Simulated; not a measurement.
# Optical spectrum of MoSe2 (model structure), level by level, part 2 of 2

Settings are changed, step by step, from a base run on MoSe2 (model structure). The structure is a model built here, which may or may not match a known phase.

DFT, PBE, plane-wave PAW, default files, scalar-relativistic, independent-particle optical response without local fields.

So far. Step 4 (Spin-orbit coupling): The static polarisability goes from 8.47 to 8.50 Å, the least direct gap goes from 1.45 to 1.34 eV, the onset goes from 1.45 to 1.34 eV and the strongest peak goes from 2.37 to 2.44 eV, at 6.3 times the base run's time. Step 5 (Sum at the mesh points, 28×28×1): The static polarisability stays at 8.47 Å and the least direct gap goes from 1.45 to 1.48 eV, in 60 % of the base run's time.

## 6. Another setting tried

In this try the input is made faulty on purpose, to show what that does.

The input, input.yaml:

```yaml
crystal:
  lattice:
    - [3.3197577464, 0.0, 0.0]
    - [4.9796366196, 2.8749945428, 0.0]
    - [0.0, 0.0, 18.34]
  atoms:
    - { symbol: Mo, position: [0.0, 0.6666666667, 0.5] }
    - { symbol: Se, position: [0.0, 0.0, 0.5910001356] }
    - { symbol: Se, position: [0.0, 0.0, 0.4089998644] }
kpoints:
  mp_grid: { grid: [16, 16, 1] }
scf:
  occupations: { method: fixed }
  max_iter: 60
hamiltonian:
  xc: pbe
  pseudopotentials: { kind: paw }
output:
  optics:
    e_range: [0, 15]
    de: 0.05
    sigma: 0.05
    nscf_kmesh: { grid: [30, 30, 1] }
    bands: { spectra_wanted_up_to: 15 }
    scissors: -20.0
```

The run is started by

```sh
dft run input.yaml --threads 4 --pin off --max-ram 8192MiB --backend cpu --events-out ev --progress --plain --runs-dir out
```

Numbers of over 12 decimals in the logs are rounded to 6 here.

What it wrote:

```text
Engine: dft, x86_64-unknown-linux-gnu
Pseudopotentials: kind: paw
Pseudopotential: Mo, paw, valence charge 14, recommended cutoff 420 eV (normal), Mo.paw
Pseudopotential: Se, paw, valence charge 16, recommended cutoff 420 eV (normal), Se.paw
Functional definition: PBE
  parameter kappa = 0.804
  parameter beta = 0.066725
  exchange = pbe_x(kappa = kappa, mu = beta*pi^2/3)
  correlation = pbe_c(beta = beta)
Crystal: 3 atoms, lattice volume = 175.042 Å³
Basis set: ecut = 420 eV, 3457 PW (Γ)
Bands: 28, of which v1, the nominal top of the filled ones, is band 23 counted from 1 (22 counted from 0)
Symmetry: 12 space group operations
Space group: P-6m2 (ITA 187), of the structure as read, at distance tolerance 5.6e-5 Å
k-points: 30 of 256 (time reversal used)
Non-local potential: Mo, projectors of the file, l = 0: 3, l = 1: 2, l = 2: 2, l = 3: 1
Non-local potential: Se, projectors of the file, l = 0: 2, l = 1: 2, l = 2: 3, l = 3: 1
PAW form: soft (Blöchl's): semilocal exchange-correlation on the pseudo side does not see the compensation charge
PAW one-centre angular grid: Mo, 590 points (default); XC on 64 Gauss nodes
PAW one-centre angular grid: Se, 590 points (default); XC on 64 Gauss nodes
Initial density: superposition of atomic densities (neutral atoms: chi_scale 0, normalization atom), corrected by the library's trained network
Initial wavefunctions: pseudopotential atomic-orbital guess
Functional: x = pbe(κ = 0.804, μ = 0.219515), c = pbe(β = 0.066725)
SCF iter   1: F=—  HF=-15896.219887 eV  |F-HF|=—  |Δ(HF+E_count)|=         —  Δρ=2.88e-3  dr2=5.01e-3  ethr=1.77e-3  ⟨swp⟩=5.0  Hψ=3173  notcnv=0  defer=69
preconditioner: auto → none  [insulator: Δε(μ)=1.538 eV  Ē_g=8.280 eV  n_scr=12 (ndim 8)  ℏωp=11.9 eV  f_vac=0.635  ε∞_Penn≈3.1]
SCF iter   2: F=—  HF=-15896.226006 eV  |F-HF|=—  |Δ(HF+E_count)|=   6.12e-3  Δρ=1.97e-3  dr2=1.24e-2  ethr=1.09e-5  ⟨swp⟩=3.2  Hψ=1784  notcnv=0  defer=89
SCF iter   3: F=—  HF=-15896.226921 eV  |F-HF|=—  |Δ(HF+E_count)|=   9.14e-4  Δρ=1.74e-3  dr2=1.12e-2  ethr=1.09e-5  ⟨swp⟩=3.0  Hψ=1137  notcnv=0  defer=90
SCF iter   4: F=—  HF=-15896.226551 eV  |F-HF|=—  |Δ(HF+E_count)|=   3.70e-4  Δρ=7.15e-4  dr2=1.02e-3  ethr=1.09e-5  ⟨swp⟩=2.0  Hψ=972  notcnv=0  defer=90
SCF iter   5: F=—  HF=-15896.226835 eV  |F-HF|=—  |Δ(HF+E_count)|=   2.84e-4  Δρ=1.14e-4  dr2=9.57e-6  ethr=2.22e-6  ⟨swp⟩=2.0  Hψ=1078  notcnv=0  defer=90
SCF iter   6: F=—  HF=-15896.226853 eV  |F-HF|=—  |Δ(HF+E_count)|=   1.84e-5  Δρ=2.53e-5  dr2=1.88e-6  ethr=2.08e-8  ⟨swp⟩=2.1  Hψ=1445  notcnv=0  defer=55
SCF iter   7: F=—  HF=-15896.226743 eV  |F-HF|=—  |Δ(HF+E_count)|=   1.10e-4  Δρ=1.86e-6  dr2=3.15e-9  ethr=4.09e-9  ⟨swp⟩=2.0  Hψ=1040  notcnv=0  defer=40
SCF iter   8: F=—  HF=-15896.226743 eV  |F-HF|=—  |Δ(HF+E_count)|=   1.56e-8  Δρ=8.32e-7  dr2=1.91e-9  ethr=6.84e-12  ⟨swp⟩=3.1  Hψ=1398  notcnv=0  defer=40
SCF iter   9: F=—  HF=-15896.226743 eV  |F-HF|=—  |Δ(HF+E_count)|=   1.27e-9  Δρ=1.25e-7  dr2=2.20e-11  ethr=4.14e-12  ⟨swp⟩=2.0  Hψ=1030  notcnv=0  defer=40
SCF iter  10: F=-15896.226743 eV  HF=-15896.226743 eV  |F-HF|=9.09e-12  |Δ(HF+E_count)|=  3.64e-12  Δρ=1.82e-8  dr2=7.46e-13  ethr=1.00e-12  ⟨swp⟩=12.1  Hψ=3520  notcnv=0
SCF 1 converged in 10 iterations: F = -15896.226743 eV  dr2 = 7.46e-13
[...]
NSCF: frozen V_eff on 91 k-points
WARN: output.optics: the band pass at 160 bands failed: optics analysis refused: output.optics.scissors = -20 eV cannot be applied: the least direct gap is 1.448953 eV, at k = (0.333333, 0.000000, 0.000000) in fractional coordinates (k-point 90, solve channel 0, both counted from 0), and the shift would move that transition to zero photon energy or below. Give a shift above -1.448953 eV, or none. The run goes on with spectra that are summed over 28 bands without it; where that sum gives spectra that were to be completed, the notice optics_band_completion says what they give
NSCF: frozen V_eff on 91 k-points
WARN: output.optics: not made: optics analysis refused: output.optics.scissors = -20 eV cannot be applied: the least direct gap is 1.448953 eV, at k = (0.333333, 0.000000, 0.000000) in fractional coordinates (k-point 90, solve channel 0, both counted from 0), and the shift would move that transition to zero photon energy or below. Give a shift above -1.448953 eV, or none. The run goes on to what it still can, and will not end as completed
SCF converged after 10 iterations
Free energy (F): -15896.226743 eV
Harris-Foulkes:  -15896.226743 eV  (|F-HF|=9.09e-12)
Internal energy: -15896.226743 eV  (E = F + TS)
E sigma→0 (E₀):  -15896.226743 eV
Fermi energy:    0.651156 eV
--- Per-component energies (eV) ---
  E_band       = -1334.908571
  E_kinetic    = 678.050759
  E_local      = -37348.403646  (includes V_loc(G=0)·N_el)
  E_nonlocal   = -1047.948579
  E_hartree    = 18257.850235
  E_xc         = -392.173557
  E_vxc        = -425.731599  (∫ρ·V_xc dr)
  E_paw        = -7024.175793  (= ΣΔE_a)
  E_vpaw       = 293.425237  (= ΣTr[D̂ρ^β])
  E_aug_tail   = -0.001124  (compensation charges beyond the density's cutoff)
  E_ewald      = 10980.574961
  E_smearing   = -0.000000  (= −TS)
  E_closure    = -0.000000  (closes the sum)
  Σ components = -15896.226743   (vs F -15896.226743, Δ=0.00e0)
--- Band table (eV; the first three rows and the last of 30) ---
  k-point 0: bands = [... 19 lower, -1.1294, -0.4635, -0.4635, 0.4373, 3.5162, 3.5162, 3.7503, 3.7503, ... 1 higher]
  k-point 1: bands = [... 19 lower, -1.3157, -0.5521, -0.3562, 0.4215, 3.3492, 3.4952, 3.5991, 3.6686, ... 1 higher]
  k-point 2: bands = [... 19 lower, -1.2325, -0.7832, -0.2707, 0.3495, 3.0174, 3.0686, 3.4552, 3.8087, ... 1 higher]
  k-point 29: bands = [... 19 lower, -2.6761, -2.2418, -1.3791, 0.6512, 2.1831, 3.2907, 3.6765, 4.9907, ... 1 higher]
Error: optics analysis refused: output.optics.scissors = -20 eV cannot be applied: the least direct gap is 1.448953 eV, at k = (0.333333, 0.000000, 0.000000) in fractional coordinates (k-point 90, solve channel 0, both counted from 0), and the shift would move that transition to zero photon energy or below. Give a shift above -1.448953 eV, or none
```

Elapsed: 84 s, on 4 threads of Intel Xeon Platinum 8259CL at 2.50GHz (Skylake/Cascade Lake), shared host; peak memory 1.8 GiB.

In the SCF lines HF is the Harris–Foulkes energy and dr2 the Hartree energy of the density residual, in eV; the loop may stop once dr2 is under the threshold and the program's other checks hold. Hψ counts applications of the Hamiltonian.

The run ended with an error after its SCF cycle had converged; no result of it is taken.

The program's message: “Error: optics analysis refused: output.optics.scissors = -20 eV cannot be applied: the least direct gap is 1.448953 eV, at k = (0.333333, 0.000000, 0.000000) in fractional coordinates (k-point 90, sol …”

The fault put into the input: a negative scissors shift larger than the direct gap (output.optics.scissors = -20.0).

The cure is to go back to the base run's input.

## 7. Settings drawn wide

A setting or two is moved away from the usual value to see whether the spectrum cares.

This step: DFT, PBEsol, plane-wave PAW, default files, scalar-relativistic, independent-particle optical response without local fields.

input.yaml: that of step 6 with these lines changed.

```diff
@@ -12,6 +12,5 @@
 scf:
-  occupations: { method: fixed }
-  max_iter: 60
+  occupations: { method: tetrahedron }
 hamiltonian:
-  xc: pbe
+  xc: pbesol
   pseudopotentials: { kind: paw }
@@ -24,2 +23 @@
     bands: { spectra_wanted_up_to: 15 }
-    scissors: -20.0
```

What it wrote:

```text
[...]
Crystal: 3 atoms, lattice volume = 175.042 Å³
Basis set: ecut = 420 eV, 3457 PW (Γ)
Bands: 28, of which v1, the nominal top of the filled ones, is band 23 counted from 1 (22 counted from 0)
[...]
k-points: 30 of 256 (time reversal used)
[...]
SCF 1 converged in 10 iterations: F = -15747.964310 eV  dr2 = 1.92e-12
[...]
SCF converged after 10 iterations
[...]
Free energy (F): -15747.964310 eV
[...]
Fermi energy:    0.567554 eV
[...]
(head of the table of spectra)
# eps_inf(xx yy zz) = 6.835209 6.835209 3.910865
# eps_inf_bands = all
# eps_inf_summed_bands(xx yy zz) = 6.808173 6.808173 3.885969
# eps_inf_completed(xx yy zz) = 6.835209 6.835209 3.910865
# k_sum = mesh_cells
# eps2_relative_error = 0.0007
# eps_inf_relative_error = 0.0037
# f_sum_n_eff(xx yy zz) = 22.038138 22.038138 22.260440 of n_electrons = 46.000000
# f_sum_n_eff_momentum_only(xx yy zz) = 19.939241 19.939241 20.044754
# n_bands = 62
# n_bands_set_by = photon_energy
# valid_up_to_ev = 21.207151
# evaluated_top_ev = 84.300000
# all_electron_strengths = true
# band_completion = completed
# lanczos_steps = 8
# wanted_up_to_ev = 15.000000
# change_inside_cells = 0.0005 (estimated)
```

It took 56 s on 4 threads; peak memory 1.8 GiB.

Numbers from this step:

```
static polarisability along x                         : 8.516 Å
onset (0.5 % absorbance, or the direct gap if higher) : 1.451 eV
strongest absorbance peak                             : 3.010 eV
least direct gap on the mesh                          : 1.451 eV
spectra valid up to                                   : 21.21 eV
program's estimate of the k-sum error in Im epsilon   : 0.07 %
electrons in the f-sum                                : 22.04
```

The absorbance of the free sheet has structure finer than the step of the table below, so its rows give means over 0.5 eV, whole bins alone (the curve runs from 0 to 15 eV). Peaks (eV: height): base run 2.35: 25.2, 3.00: 24.2, 3.90: 23.0, 4.65: 18.2, 5.85: 18.9, 9.75: 18.3, 10.50: 16.3; settings drawn wide 2.35: 25.5, 3.00: 26.7, 3.90: 23.0, 4.65: 18.6, 5.90: 19.1, 9.70: 17.9, 10.45: 16.5.

The runs together. Absorbance of the free sheet against photon energy; means over each step:

```
photon energy (eV)  base run (%)  settings drawn wide (%)
               1.0             0                        0
               1.5          2.76                     2.73
               2.0          6.30                     6.20
               2.5          17.9                     18.0
               3.0          17.8                     18.2
               3.5          15.9                     15.7
               4.0          18.2                     18.3
               4.5          15.4                     15.5
               5.0          13.6                     13.4
               5.5          15.7                     15.8
               6.0          13.4                     13.7
               6.5          6.98                     6.80
               7.0          7.54                     7.56
               7.5          4.14                     4.37
               8.0          7.66                     8.44
               8.5          6.82                     7.06
               9.0          8.69                     8.90
               9.5          15.0                     15.1
              10.0          15.7                     15.8
              10.5          14.0                     14.1
              11.0          13.7                     13.1
              11.5          12.0                     11.7
              12.0          9.43                     9.14
              12.5          11.0                     11.1
              13.0          7.92                     7.70
              13.5          7.88                     7.48
              14.0          7.96                     7.90
              14.5          7.28                     7.12
```

The static polarisability goes from 8.47 to 8.52 Å, the least direct gap stays at 1.45 eV, the onset stays at 1.45 eV and the strongest peak goes from 2.37 to 3.01 eV, at about the same cost.

## 8. Functional PBEsol

Another local or semilocal functional on the same cell shows how much of the result is the choice of functional.

input.yaml: that of step 7 with these lines changed.

```diff
@@ -12,3 +12,3 @@
 scf:
-  occupations: { method: tetrahedron }
+  occupations: { method: fixed }
 hamiltonian:
```

What it wrote:

```text
[...]
Crystal: 3 atoms, lattice volume = 175.042 Å³
Basis set: ecut = 420 eV, 3457 PW (Γ)
Bands: 28, of which v1, the nominal top of the filled ones, is band 23 counted from 1 (22 counted from 0)
[...]
k-points: 30 of 256 (time reversal used)
[...]
SCF 1 converged in 10 iterations: F = -15747.964310 eV  dr2 = 8.46e-13
[...]
SCF converged after 10 iterations
Free energy (F): -15747.964310 eV
[...]
Fermi energy:    0.567554 eV
[...]
(head of the table of spectra)
# eps_inf(xx yy zz) = 6.835209 6.835209 3.910865
# eps_inf_bands = all
# eps_inf_summed_bands(xx yy zz) = 6.808173 6.808173 3.885969
# eps_inf_completed(xx yy zz) = 6.835209 6.835209 3.910865
# k_sum = mesh_cells
# eps2_relative_error = 0.0007
# eps_inf_relative_error = 0.0037
# f_sum_n_eff(xx yy zz) = 22.038138 22.038138 22.260440 of n_electrons = 46.000000
# f_sum_n_eff_momentum_only(xx yy zz) = 19.939241 19.939241 20.044754
# n_bands = 62
# n_bands_set_by = photon_energy
# valid_up_to_ev = 21.207150
# evaluated_top_ev = 84.300000
# all_electron_strengths = true
# band_completion = completed
# lanczos_steps = 8
# wanted_up_to_ev = 15.000000
# change_inside_cells = 0.0005 (estimated)
```

The job ended after 58 s (4 threads; peak memory 1.8 GiB).

The absorbance of the free sheet has structure finer than the step of the table below, so its rows give means over 0.5 eV, whole bins alone (the curve runs from 0 to 15 eV). Peaks (eV: height): base run 2.35: 25.2, 3.00: 24.2, 3.90: 23.0, 4.65: 18.2, 5.85: 18.9, 9.75: 18.3, 10.50: 16.3; functional PBEsol 2.35: 25.5, 3.00: 26.7, 3.90: 23.0, 4.65: 18.6, 5.90: 19.1, 9.70: 17.9, 10.45: 16.5.

The runs together. The absorbance of the free sheet by photon energy; means over each step:

(Unchanged from step 7.)

The static polarisability goes from 8.47 to 8.52 Å, the least direct gap stays at 1.45 eV, the onset stays at 1.45 eV and the strongest peak goes from 2.37 to 3.01 eV, at about the same cost.

## 9. The ladder

Missteps, static runs and runs along another axis are left out of this table.

Times are for 4 threads of Intel Xeon Platinum 8259CL at 2.50GHz (Skylake/Cascade Lake), shared host. The runs compared:

```
no.                                                run  least direct gap on the mesh (eV)  static polarisability along x (Å)   time  memory (GiB)
  1                                           spectrum                              1.449                              8.470   58 s           1.9
  2                                spin-orbit coupling                              1.341                              8.504  6 min           4.6
  3  sum at the mesh points, 28×28×1 (k not converged)                              1.476                              8.470   35 s           1.3
  4                                settings drawn wide                              1.451                              8.516   56 s           1.8
  5                                  functional PBEsol                              1.451                              8.516   58 s           1.8
```

## 10. Results

```
static polarisability along x                         : 8.47 Å
onset (0.5 % absorbance, or the direct gap if higher) : 1.45 eV
strongest absorbance peak                             : 2.37 eV
peak absorbance                                       : 25.6 %
```

**Reading.** The static polarisability changes by under 1 % in “settings drawn wide”, “functional PBEsol”, “spin-orbit coupling” and “sum at the mesh points, 28×28×1”. Lines 0.05 eV wide carry a tail of absorption under the direct gap, past the threshold already at 1.40 eV. Across the runs of step 9 the least direct gap on the mesh runs from 1.34 eV (spin-orbit coupling) to 1.48 eV (sum at the mesh points, 28×28×1 (k not converged)), while the wall time spans a factor of 10. Excitons and phonon-assisted transitions are missing, and so are local fields; PBE gaps are as a rule too small, which pulls the onset down and the polarisability up. In the base run ε includes the program's bounded estimate of what the bands above those summed add. In the base run the cell is 18.3 Å high, and the in-plane polarisability is (ε − 1) times that height over 4π; a run in another cell uses its own height. Besides steps told in other documents, this task had 1 step that the program refused or didn't finish; those not told in a step above aren't shown.

[Logs are printed without paths, hosts, clocks, repeated set-up lines and the standing remarks that a program may print on its own settings, such as how far it seeks lower states.]

[Hosts, paths, dates, database ids (printed as entryN), source tags and the programs' standing remarks are cut or masked in the printed files.]
